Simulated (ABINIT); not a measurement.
Two runs on BeTe (F-43m).

The database entry behind the starting cell differs from later determinations by our own check (an axis about 1.5 % short against later determinations), so it need not match the best structure at ambient conditions.

Symmetry: F-43m, No. 216, cubic system. The conventional cell has a = 5.540 Å, b = 5.540 Å, c = 5.540 Å, α = 90.00°, β = 90.00°, γ = 90.00°. Nearest to Be lie 4 Te at 2.40 Å. Te has 4 Be at 2.40 Å nearest. Farther neighbours and most contacts between anions are not listed.

```
Be Te
1.0
     0.00000    2.77000    2.77000
     2.77000    0.00000    2.77000
     2.77000    2.77000    0.00000
Be Te
1 1
Direct
  0.00000 0.00000 0.00000
  0.25000 0.25000 0.25000
```

The cell and positions come from the Crystallography Open Database and are kept as given unless a step says otherwise. Spin-orbit coupling is left out unless a run names it.

The first (ABINIT, G0W0 on LDA, norm-conserving files, 4×4×4 mesh, 38 bands, screening to 106.1 eV, Godby-Needs plasmon pole) moved the gap on the mesh from 1.77 eV to 3.04 eV.

Question: What gap does the second give (ABINIT, evGW on LDA, norm-conserving files, 4×4×4 mesh, 38 bands, screening to 106.1 eV, Godby-Needs plasmon pole, carried to self-consistency)?

3.44 eV, that is +0.40 eV from the first. Updating W too weakens the screening and widens the gap further.

The 4×4×4 mesh is coarse for this cell, which bears on the long-range parts of exchange and screening.

The norm-conserving file of at least one element keeps a d shell over frozen s and p shells of the same row. Exchange with those shells is missing from the self-energy, an error of 0.3 to 0.9 eV in cases checked, whose sign depends on which edge lies on those atoms.

Measured cost of this study's runs, whether or not they are used above (ABINIT, LDA, BeTe, 2 atoms, cutoff 38 Ha), all on 4 MPI ranks of Arm Neoverse N1, shared host:

| run | k-mesh | bands | screening cutoff | frequencies | runs | wall time |
| --- | --- | --- | --- | --- | --- | --- |
| SCF | 6×6×6 | – | – | – | 1 | 15 s |
| states at fixed density | 4×4×4 | 42 | – | – | 1 | 12 s |
| screening | 4×4×4 | 38 | 3.9 Ha | plasmon pole | 1 | 13 s |
| G0W0 self-energy | 4×4×4 | 38 | 3.9 Ha | plasmon pole | 1 | 5.6 s |
| screening, one cycle | 4×4×4 | 38 | 3.9 Ha | plasmon pole | 6 | 4.1 to 12 s each |
| evGW self-energy, one cycle | 4×4×4 | 38 | 3.9 Ha | plasmon pole | 3 | 51 to 52 s each |

Each time is that of one step. Some steps read the files of earlier runs, which need not all be listed here.

[Paths, hosts, dates, memory and timing lines, banners, echoed tables and standing remarks are left out of the program output.]

[Logs are printed without paths, hosts, clocks, repeated set-up lines and the standing remarks that a program may print on its own settings, such as how far it seeks lower states.]

[Runs of the session that timed out or met a known fault of the program may be left out.]

[Hosts, paths, dates, database ids (printed as entryN), source tags and the programs' standing remarks are cut or masked in the printed files.]

[G0W0 gaps are taken among the corrected bands and points alone; a level outside them can change the order at an edge.]

[Where the unnamed code stands beside ABINIT at settings called matched, ABINIT's density can come from a denser mesh and the files from another edition; pairs whose starting gaps differed by over 0.03 eV were left out, so agreement reads better than it is.]
